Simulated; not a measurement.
# CdSe (F-43m): a band-gap study from PBE to G0W0 at the band limit

Aim: a best estimate of the quasiparticle gap of CdSe (F-43m), with each correction and its cost laid out.

Method: density functionals, hybrids, G0W0, plane waves, PAW.

**The experiments to reproduce.**

- Gap 1.69 ± 0.02 eV: direct gap from (alpha E)^2 extrapolation; spectroscopic ellipsometry; 300 K; film (fully relaxed MBE film, 304 nm) on GaAs(100) (“Band gap bowing of binary alloys: Experimental results compared to theoretical tight-binding supercell calculations for CdZnSe”, 2010, arxiv:1007.2297).

**1. Starting point**

Symmetry: F-43m, No. 216, cubic system. Conventional cell: a = 6.050 Å, b = 6.050 Å, c = 6.050 Å, α = 90.00°, β = 90.00°, γ = 90.00°. Cd has 4 Se at 2.62 Å nearest. Nearest to Se lie 4 Cd at 2.62 Å. Farther neighbours and most contacts between anions are not listed.

Geometry: measured lattice cell, ions relaxed with PBE; the structure entry is the Materials Project's. The runs that relaxed it are not among those shown.

**2. PBE bands**

Levels along a band path, at the cheap level, show where the edges lie and whether the meshes to come will hold them.

This step: DFT, PBE, plane waves, PAW; PAW set soft_1.

Input file input.yaml:

```yaml
crystal:
  lattice:
    - [0.0, 3.025, 3.025]
    - [3.025, 0.0, 3.025]
    - [3.025, 3.025, 0.0]
  atoms:
    - { symbol: Cd, position: [0.0, 0.0, 0.0] }
    - { symbol: Se, position: [0.75, 0.75, 0.75] }
kpoints:
  mp_grid: { grid: [6, 6, 6] }
  band_path:
    path:
      - [[0.0, 0.0, 0.0], [-0.5, -0.5, 0.0], [-0.375, -0.375, 0.25]]
      - [[-0.375, 0.0, 0.375], [0.0, 0.0, 0.0], [0.0, 0.0, 0.5], [-0.5, -0.25, 0.25], [-0.5, -0.5, 0.0]]
    npoints: 10
hamiltonian:
  xc: pbe
  pseudopotentials: { kind: paw, paw: { folder: soft_1 } }
scf:
  occupations: { method: fermi_dirac, width: 0.02 }
  n_extra_bands: 4
output:
  eigenvalues: true
  write_density: true
  write_potential: true
  elf: true
  volumetric_format: npy
```

Launch:

```bash
> dft run input.yaml --threads 3 --pin off --max-ram 92160MiB --backend cuda --events-out ev --progress --plain --runs-dir out --devices 1 --max-vram 13GiB
```

Numbers of over 12 decimals in the logs are rounded to 6 here.

What it wrote:

```text
scf.n_extra_bands = 4 over 18 filled bands (N_el = 36.0): the run solves 22 bands
GPUs: using 1 of 1 available (devices: 1).
Engine: dft, x86_64-unknown-linux-gnu
Pseudopotentials: kind: paw
Pseudopotential: Cd, paw, valence charge 20, recommended cutoff 420 eV (normal), soft_1/Cd.paw
Pseudopotential: Se, paw, valence charge 16, recommended cutoff 420 eV (normal), soft_1/Se.paw
Functional definition: PBE
  parameter kappa = 0.804
  parameter beta = 0.066725
  exchange = pbe_x(kappa = kappa, mu = beta*pi^2/3)
  correlation = pbe_c(beta = beta)
device memory: the entry about to start is reckoned to put 0.9 GiB on a device that reports 56.6 GiB free (of which the cap on the GPU budget leaves the run 13.0 GiB)
GPU FFT provider: cuFFT
GPU libraries: cuBLAS 13.8.2, cuFFT 12.4.0, cuSOLVER 12.3.4
Crystal: 2 atoms, lattice volume = 55.361 Å³
Basis set: ecut = 420 eV, 1067 PW (Γ)
Bands: 22, of which v1, the nominal top of the filled ones, is band 18 counted from 1 (17 counted from 0)
Symmetry: 24 space group operations
Space group: F-43m (ITA 216), of the structure as read, at distance tolerance 3.8e-5 Å
k-points: 16 of 216 (time reversal used)
Non-local potential: Cd, projectors of the file, l = 0: 3, l = 1: 2, l = 2: 2, l = 3: 1
Non-local potential: Se, projectors of the file, l = 0: 2, l = 1: 2, l = 2: 3, l = 3: 1
PAW form: soft (Blöchl's): semilocal exchange-correlation on the pseudo side does not see the compensation charge
PAW one-centre angular grid: Cd, 590 points (default); XC on 64 Gauss nodes
PAW one-centre angular grid: Se, 590 points (default); XC on 64 Gauss nodes
Initial density: superposition of atomic densities (chi_scale 0.1, normalization cell, long waves kept (reshape's long-wave potential 0.00 eV rms))
Initial wavefunctions: pseudopotential atomic-orbital guess
GPU buffer pool allocated for 27000 grid points (all kernels)
GPU transforms: local potential and band sums: pruned to the plane-wave sphere, on 30×30×30
Functional: x = pbe(κ = 0.804, μ = 0.219515), c = pbe(β = 0.066725)
SCF iter   1: F=—  HF=-13725.358289 eV  |F-HF|=—  |Δ(HF+E_count)|=         —  Δρ=5.10e-2  dr2=1.40e0  ethr=3.10e-3  ⟨swp⟩=5.8  Hψ=1528  notcnv=0
preconditioner: auto → none  [insulator: Δε(μ)=0.324 eV  Ē_g=12.969 eV  σ=0.020 eV  W_gap=1.00  n_scr=14 (ndim 8)  ℏωp=21.2 eV  f_vac=0.159  D(μ)=0.00/eV (n_scr^D=0)  ε∞_Penn≈3.7]
SCF iter   2: F=—  HF=-13724.894082 eV  |F-HF|=—  |Δ(HF+E_count)|=   4.64e-1  Δρ=2.07e-2  dr2=1.90e-1  ethr=3.10e-3  ⟨swp⟩=4.0  Hψ=894  notcnv=0
SCF iter   3: F=—  HF=-13724.833044 eV  |F-HF|=—  |Δ(HF+E_count)|=   6.10e-2  Δρ=9.30e-3  dr2=2.62e-2  ethr=5.28e-4  ⟨swp⟩=2.4  Hψ=681  notcnv=0
SCF iter   4: F=—  HF=-13724.827988 eV  |F-HF|=—  |Δ(HF+E_count)|=   5.06e-3  Δρ=9.56e-4  dr2=2.42e-4  ethr=7.28e-5  ⟨swp⟩=2.3  Hψ=643  notcnv=0
SCF iter   5: F=—  HF=-13724.828242 eV  |F-HF|=—  |Δ(HF+E_count)|=   2.54e-4  Δρ=1.56e-4  dr2=6.83e-6  ethr=6.73e-7  ⟨swp⟩=2.0  Hψ=639  notcnv=0
SCF iter   6: F=—  HF=-13724.828552 eV  |F-HF|=—  |Δ(HF+E_count)|=   3.10e-4  Δρ=1.95e-5  dr2=2.76e-7  ethr=1.90e-8  ⟨swp⟩=2.0  Hψ=640  notcnv=0
SCF iter   7: F=-13724.828552 eV  HF=-13724.828552 eV  |F-HF|=5.52e-8  |Δ(HF+E_count)|=   2.65e-7  Δρ=1.24e-5  dr2=9.17e-8  ethr=2.78e-10  ⟨swp⟩=4.0  Hψ=1457  notcnv=0
SCF 1 converged in 7 iterations: F = -13724.828552 eV  dr2 = 9.17e-8
[...]
device memory: the entry about to start is reckoned to put 1.3 GiB on a device that reports 54.5 GiB free (of which the cap on the GPU budget leaves the run 13.0 GiB)
NSCF: frozen V_eff on 62 k-points, pencils in batches of 32, up to order 100
SCF converged after 7 iterations
Free energy (F): -13724.828552 eV
Harris-Foulkes:  -13724.828552 eV  (|F-HF|=5.52e-8)
Internal energy: -13724.828552 eV  (E = F + TS)
E sigma→0 (E₀):  -13724.828552 eV
Fermi energy:    7.860055 eV
--- Per-component energies (eV) ---
  E_band       = -889.699467
  E_kinetic    = 552.164673
  E_local      = -6586.926970  (includes V_loc(G=0)·N_el)
  E_nonlocal   = -234.421112
  E_hartree    = 3205.820843
  E_xc         = -242.358490
  E_vxc        = -287.374237  (∫ρ·V_xc dr)
  E_paw        = -6229.038462  (= ΣΔE_a)
  E_vpaw       = -744.755719  (= ΣTr[D̂ρ^β])
  E_aug_tail   = -0.000045  (compensation charges beyond the density's cutoff)
  E_ewald      = -4190.068988
  E_smearing   = -0.000000  (= −TS)
  E_closure    = -0.000000  (closes the sum)
  Σ components = -13724.828552   (vs F -13724.828552, Δ=0.00e0)
--- Band table (eV; the first three rows and the last of 16) ---
  k-point 0: bands = [... 14 lower, -0.0639, 7.5296, 7.5296, 7.5296, 8.1686, 13.4729, 13.4729, 13.4729]
  k-point 1: bands = [... 14 lower, -0.0649, 5.8088, 7.3132, 7.3132, 9.4756, 13.2432, 13.8026, 13.8026]
  k-point 2: bands = [... 14 lower, -0.0537, 3.9514, 6.9313, 6.9313, 9.9649, 14.0512, 14.0512, 14.1269]
  k-point 15: bands = [... 14 lower, 0.4122, 3.4469, 5.3357, 5.3396, 11.8897, 12.2132, 15.1470, 15.5984]
```

Run time: 12 s. Hardware: 1 × NVIDIA H100 80GB HBM3 (shared by 6 runs) with 3 threads of AMD EPYC 7R13 (Zen 3), shared host; peak memory 0.9 GiB.

Reading the cycles: dr2 is the Hartree energy of the density residual (eV), the measure of convergence; HF is the Harris–Foulkes estimate of the energy, which meets the free energy F at convergence.

Numbers from this step:

```
filled bands         : 18
gap                  : 0.6390 eV
valence top at       : Γ
conduction bottom at : Γ
least direct gap     : 0.6390 eV
```

The gap is direct, at Γ.

The electronic bands at the labelled points (eV, zero at the top of the highest nominally filled band):

```
    point  band 15  band 16  band 17  band 18  band 19  band 20  band 21  band 22
        Γ    -7.59     0.00     0.00     0.00     0.64     5.94     5.94     5.94
  halfway    -7.56    -2.59    -1.06    -1.06     3.33     4.21     7.68     7.68
        X    -7.22    -4.15    -1.91    -1.91     3.12     3.78     9.16    10.31
  halfway    -7.18    -4.13    -2.19    -1.81     3.39     4.16     8.81     9.65
        U    -7.13    -4.09    -2.59    -1.56     3.72     5.19     8.30     8.64
jump to K    -7.13    -4.09    -2.59    -1.56     3.72     5.19     8.30     8.64
  halfway    -7.55    -2.98    -1.44    -0.44     3.22     5.70     6.35     6.68
        Γ    -7.59     0.00     0.00     0.00     0.64     5.94     5.94     5.94
  halfway    -7.59    -2.70    -0.41    -0.41     2.33     5.98     6.47     6.47
        L    -7.29    -4.48    -0.77    -0.77     2.42     6.46     6.46     7.45
  halfway    -7.20    -4.22    -2.03    -1.26     3.91     5.45     6.87     8.05
        W    -7.09    -4.06    -2.29    -2.28     5.10     5.21     6.51     7.60
  halfway    -7.15    -4.11    -2.10    -2.10     3.86     4.35     8.44     8.46
        X    -7.22    -4.15    -1.91    -1.91     3.12     3.78     9.16    10.31
```

Electrostatic potential energy in the ac plane of a cell with a along [110], b along [-110] and c along [001] of the cube at fractional y = 0.000, with atoms of Cd and Se within 0.2 Å of it. With pseudopotentials it is smooth inside the atoms' cores, unlike the true potential.

Ten even steps from '0' (-21 eV) to '9' (13 eV), each cell a mean:
```
003799998510003799998510
125899999731125899999731
568999999876568999999876
899999999998899999999998
999999999999999999999999
999999999999999999999999
999999999999999999999999
999999999999999999999999
999998889999999998889999
999864458999999864458999
999735635899999735635899
998549963799998549963799
788638954788788638954788
347743436763347743436763
014776678620014776678620
002789998410002789998410
```
Columns run along a (8.6 Å; values clipped at the 3rd and 97th percentile), rows up along c (6.0 Å), edges of the conventional cell, whose origin can differ from the input's. Atoms in or near the plane, at fractional coordinates: Cd at (0.50, 0.00), Cd at (0.00, 0.00), Se at (0.75, 0.25), Se at (0.25, 0.25).

Valence density in the ac plane of a cell with a along [110], b along [-110] and c along [001] of the cube at fractional y = 0.000, with atoms of Cd and Se within 0.2 Å of it. It is the smooth field of the valence electrons, not physical close to the nuclei.

Values in e/Å³, 9 rows by 16 columns, each cell a mean:
```
11  2  0  0  0  0  1  8 11  2  0  0  0  0  1  8
 1  0  0  0  0  0  0  0  1  0  0  0  0  0  0  0
 0  0  0  0  0  0  0  0  0  0  0  0  0  0  0  0
 0  0  0  0  0  0  0  0  0  0  0  0  0  0  0  0
 0  0  0  0  0  0  0  0  0  0  0  0  0  0  0  0
 0  0  0  1  1  0  0  0  0  0  0  1  1  0  0  0
 0  0  1 15 28  2  0  0  0  0  1 15 28  2  0  0
 1  0  1  3  4  1  0  1  1  0  1  3  4  1  0  1
15  3  0  0  0  0  1 11 15  3  0  0  0  0  1 11
```
Columns run along a (8.6 Å), rows up along c (6.0 Å), edges of the conventional cell, whose origin can differ from the input's. Atoms in or near the plane, at fractional coordinates: Cd at (0.50, 0.00), Cd at (0.00, 0.00), Se at (0.75, 0.25), Se at (0.25, 0.25).

**3. LDA**

A second semilocal functional shows how much of the gap hangs on that choice alone.

This step: DFT, LDA, plane waves, PAW; PAW set soft_1.

Input file input.yaml:

```yaml
crystal:
  lattice:
    - [0.0, 3.025, 3.025]
    - [3.025, 0.0, 3.025]
    - [3.025, 3.025, 0.0]
  atoms:
    - { symbol: Cd, position: [0.0, 0.0, 0.0] }
    - { symbol: Se, position: [0.75, 0.75, 0.75] }
kpoints:
  mp_grid: { grid: [6, 6, 6] }
  band_path:
    path:
      - [0.0, 0.0, 0.0]
      - [-0.5, -0.5, 0.0]
      - [-0.375, -0.375, 0.25]
      - [-0.375, 0.0, 0.375]
      - [0.0, 0.0, 0.5]
      - [-0.5, -0.25, 0.25]
    npoints: 1
hamiltonian:
  xc: lda
  pseudopotentials: { kind: paw, paw: { folder: soft_1 }, xc_functional: pbe }
scf:
  occupations: { method: fixed }
  n_extra_bands: 4
output:
  eigenvalues: true
```

What it wrote:

```text
[...]
GPUs: using 1 of 1 available (devices: 1).
[...]
GPU FFT provider: cuFFT
GPU libraries: cuBLAS 13.8.2, cuFFT 12.4.0, cuSOLVER 12.3.4
Crystal: 2 atoms, lattice volume = 55.361 Å³
Basis set: ecut = 420 eV, 1067 PW (Γ)
Bands: 22, of which v1, the nominal top of the filled ones, is band 18 counted from 1 (17 counted from 0)
Symmetry: 24 space group operations
[...]
Fermi energy:    7.207073 eV
[...]
--- Band table (eV; the first three rows and the last of 16) ---
  k-point 0: bands = [... 14 lower, -0.3843, 7.2071, 7.2071, 7.2071, 7.5677, 13.0135, 13.0135, 13.0135]
  k-point 1: bands = [... 14 lower, -0.3855, 5.3978, 6.9863, 6.9863, 8.9503, 12.7533, 13.3456, 13.3456]
  k-point 2: bands = [... 14 lower, -0.3743, 3.5418, 6.5981, 6.5981, 9.4231, 13.6013, 13.6013, 13.6043]
  k-point 15: bands = [... 14 lower, 0.0842, 3.0334, 4.9694, 4.9733, 11.3890, 11.7463, 14.6434, 15.0838]
[key lines of the parts left out:]
SCF converged after 8 iterations
Free energy (F): -13502.292207 eV
```

Wall time 3.9 s (1 × NVIDIA H100 80GB HBM3 (shared by 6 runs) with 3 threads); peak memory 0.86 GiB; 3.2 s of CPU time.

This step gave:

* gap: 0.3606 eV
* valence top at: Γ
* conduction bottom at: Γ
* least direct gap: 0.3606 eV

The gap stands −0.28 eV against PBE.

**4. PBE+SOC**

The many-body steps leave out spin-orbit coupling, so its effect is taken from a two-component run, with twice the bands.

This step: DFT, PBE with spin-orbit coupling, plane waves, PAW; PAW set soft_1.

input.yaml, the sections that differ from step 3:

```yaml
hamiltonian:
  xc: pbe
  pseudopotentials: { kind: paw_fr, paw: { folder: soft_1 } }
scf:
  occupations: { method: fermi_dirac, width: 0.02 }
  n_extra_bands: 8
magnetization:
  noncollinear: true
  spin_orbit: true
output:
  eigenvalues: true
  write_density: true
  write_potential: true
  elf: true
  volumetric_format: npy
# crystal, kpoints: as in step 3
```

What it wrote:

```text
[...]
GPUs: using 1 of 1 available (devices: 1).
[...]
non-collinear run that drives no moment, with spin-orbit: no starting moment large enough to seed its density (crystal.atoms[].spin), no starting occupations that ask for one, no magnetisation constraint and no magnetic field, so the semilocal B_xc is pinned to zero
[...]
GPU FFT provider: cuFFT
[...]
k-point 0: bands = [... 32 lower, 7.6496, 7.6496, 7.6496, 7.6496, 8.1705, 8.1705, 13.1906, 13.1906, ... 4 higher]
  k-point 1: bands = [... 32 lower, 7.1954, 7.1954, 7.4196, 7.4440, 9.4776, 9.4776, 13.2068, 13.2068, ... 4 higher]
  k-point 2: bands = [... 32 lower, 6.8099, 6.8099, 7.0361, 7.0594, 9.9629, 9.9629, 13.9286, 13.9286, ... 4 higher]
  k-point 15: bands = [... 32 lower, 5.2227, 5.3473, 5.3564, 5.4102, 11.8609, 11.9070, 12.1575, 12.2711, ... 4 higher]
[key lines of the parts left out:]
SCF converged after 7 iterations
Magnetization: |M| = 0.0000 μB,  M = (+0.0000, +0.0000, +0.0000) μB
Free energy (F): -13727.681743 eV
Fermi energy:    7.916985 eV
```

Wall time 8.2 s (1 × NVIDIA H100 80GB HBM3 (shared by 6 runs) with 3 threads); peak memory 1 GiB.

Numbers from this step:

```yaml
gap: 0.5208 eV
valence_top_at: Γ
conduction_bottom_at: Γ
least_direct_gap: 0.5208 eV
```

The gap stands −0.12 eV against PBE.

**5. r2SCAN**

The meta-GGA depends on the orbitals through the kinetic-energy density, which usually opens the gap somewhat.

This step: DFT, r2SCAN, plane waves, PAW; PAW set soft_1.

input.yaml, the sections that differ from step 4:

```yaml
hamiltonian:
  xc: r2scan
  pseudopotentials: { kind: paw, paw: { folder: soft_1 } }
scf:
  occupations: { method: fixed }
  n_extra_bands: 4
output:
  eigenvalues: true
# crystal, kpoints: as in step 4
# magnetization: removed
```

What it wrote:

```text
[...]
GPUs: using 1 of 1 available (devices: 1).
[...]
GPU FFT provider: cuFFT
GPU libraries: cuBLAS 13.8.2, cuFFT 12.4.0, cuSOLVER 12.3.4
Crystal: 2 atoms, lattice volume = 55.361 Å³
Basis set: ecut = 500 eV, 1411 PW (Γ), exchange–correlation on 128×128×128 points (64 copies of the dense FFT grid, shifted against one another)
[...]
Fermi energy:    7.233164 eV
[...]
--- Band table (eV; the first three rows and the last of 16) ---
  k-point 0: bands = [... 14 lower, -0.5966, 7.2332, 7.2332, 7.2332, 8.3566, 13.7151, 13.7151, 13.7151]
  k-point 1: bands = [... 14 lower, -0.5973, 5.5789, 7.0157, 7.0157, 9.6061, 13.4270, 14.0502, 14.0502]
  k-point 2: bands = [... 14 lower, -0.5849, 3.6494, 6.6288, 6.6288, 10.1431, 14.2656, 14.2656, 14.2710]
  k-point 15: bands = [... 14 lower, -0.1006, 3.1521, 4.9967, 5.0145, 11.9281, 12.3723, 15.4270, 15.7893]
[key lines of the parts left out:]
SCF converged after 8 iterations
Free energy (F): -13747.891742 eV
```

The job ended after 7.5 s (1 × NVIDIA H100 80GB HBM3 (shared by 6 runs) with 3 threads; peak memory 0.98 GiB; 4 s of CPU time).

Numbers from this step:

```
gap                  : 1.123 eV
valence top at       : Γ
conduction bottom at : Γ
least direct gap     : 1.123 eV
```

The gap stands +0.48 eV against PBE.

**6. HSE06**

The screened hybrid is the usual rung above semilocal functionals: a quarter of exact exchange, cut off beyond a few ångström.

This step: DFT, HSE06, plane waves, PAW; PAW set soft_1.

input.yaml, as its differences from that of step 5:

```diff
@@ -9,3 +9,3 @@
 kpoints:
-  mp_grid: { grid: [6, 6, 6] }
+  mp_grid: { grid: [4, 4, 4] }
   band_path:
@@ -20,3 +20,3 @@
 hamiltonian:
-  xc: r2scan
+  xc: hse06
   pseudopotentials: { kind: paw, paw: { folder: soft_1 } }
```

What it wrote:

```text
[...]
GPUs: using 1 of 1 available (devices: 1).
[...]
davidson cushion auto → on  (no smearing: the cushion is to keep the highest requested band from converging to the state above it; pin scf.eigensolver.cushion to override)
[...]
GPU FFT provider: cuFFT
GPU libraries: cuBLAS 13.8.2, cuFFT 12.4.0, cuSOLVER 12.3.4
Crystal: 2 atoms, lattice volume = 55.361 Å³
Basis set: ecut = 420 eV, 1067 PW (Γ)
[...]
E sigma→0 (E₀):  -13730.160085 eV
Fermi energy:    6.957569 eV
[...]
--- Band table (eV; the first three rows and the last of 8) ---
  k-point 0: bands = [... 14 lower, -1.8829, 6.9576, 6.9576, 6.9576, 8.5583, 13.9353, 13.9353, 13.9353]
  k-point 1: bands = [... 14 lower, -1.8814, 4.1365, 6.5168, 6.5168, 10.2656, 13.9760, 14.4901, 14.4901]
  k-point 2: bands = [... 14 lower, -1.5283, 2.1833, 6.1336, 6.1336, 10.3625, 14.4314, 14.4314, 15.4850]
  k-point 7: bands = [... 14 lower, -1.3042, 2.6721, 4.4860, 4.5510, 13.0478, 13.2647, 14.5675, 15.5049]
[key lines of the parts left out:]
Free energy (F): -13730.160085 eV
```

Elapsed: 18 s, on 1 × NVIDIA H100 80GB HBM3 (shared by 6 runs) with 3 threads; peak memory 1.1 GiB.

This step gave:

* gap: 1.601 eV
* valence top at: Γ
* conduction bottom at: Γ
* least direct gap: 1.601 eV

The gap stands +0.96 eV against PBE.

**7. PBE0**

PBE0 keeps its quarter of exact exchange at all distances, which suits crystals with ε∞ near 4 best.

This step: DFT, PBE0, plane waves, PAW; PAW set soft_1.

input.yaml, as its differences from that of step 6:

```diff
@@ -20,3 +20,3 @@
 hamiltonian:
-  xc: hse06
+  xc: pbe0
   pseudopotentials: { kind: paw, paw: { folder: soft_1 } }
```

What it wrote:

```text
[...]
GPUs: using 1 of 1 available (devices: 1).
[...]
GPU FFT provider: cuFFT
GPU libraries: cuBLAS 13.8.2, cuFFT 12.4.0, cuSOLVER 12.3.4
Crystal: 2 atoms, lattice volume = 55.361 Å³
Basis set: ecut = 420 eV, 1067 PW (Γ)
Bands: 22, of which v1, the nominal top of the filled ones, is band 18 counted from 1 (17 counted from 0)
Symmetry: 24 space group operations
[...]
k-points: 8 of 64 (time reversal used)
[...]
E sigma→0 (E₀):  -13729.442051 eV
Fermi energy:    6.600124 eV
[...]
--- Band table (eV; the first three rows and the last of 8) ---
  k-point 0: bands = [... 14 lower, -2.3014, 6.6001, 6.6001, 6.6001, 8.8500, 14.2885, 14.2885, 14.2885]
  k-point 1: bands = [... 14 lower, -2.3003, 3.7331, 6.1530, 6.1530, 10.5884, 14.3292, 14.8477, 14.8477]
  k-point 2: bands = [... 14 lower, -1.9479, 1.7487, 5.7606, 5.7606, 10.6894, 14.7871, 14.7871, 15.8336]
  k-point 7: bands = [... 14 lower, -1.7232, 2.2496, 4.0846, 4.1537, 13.3859, 13.6435, 14.9234, 15.8505]
[key lines of the parts left out:]
Free energy (F): -13729.442051 eV
```

Run time: 7.8 s. Hardware: 1 × NVIDIA H100 80GB HBM3 (shared by 6 runs) with 3 threads; peak memory 1.1 GiB.

This step gave:

```
gap                  : 2.250 eV
valence top at       : Γ
conduction bottom at : Γ
least direct gap     : 2.250 eV
```

The gap stands +1.61 eV against PBE.

(Continued in part 2 of 3.)

[Paths, hosts, dates, memory and timing lines, banners, echoed tables and standing remarks are left out of the program output.]

[Logs are printed without paths, hosts, clocks, repeated set-up lines and the standing remarks that a program may print on its own settings, such as how far it seeks lower states.]

[Runs of the session that timed out or met a known fault of the program may be left out.]

[Cells called generated may have been cut or substituted from an entry of the Crystallography Open Database or the Materials Project.]

[Hosts, paths, dates, database ids (printed as entryN), source tags and the programs' standing remarks are cut or masked in the printed files.]
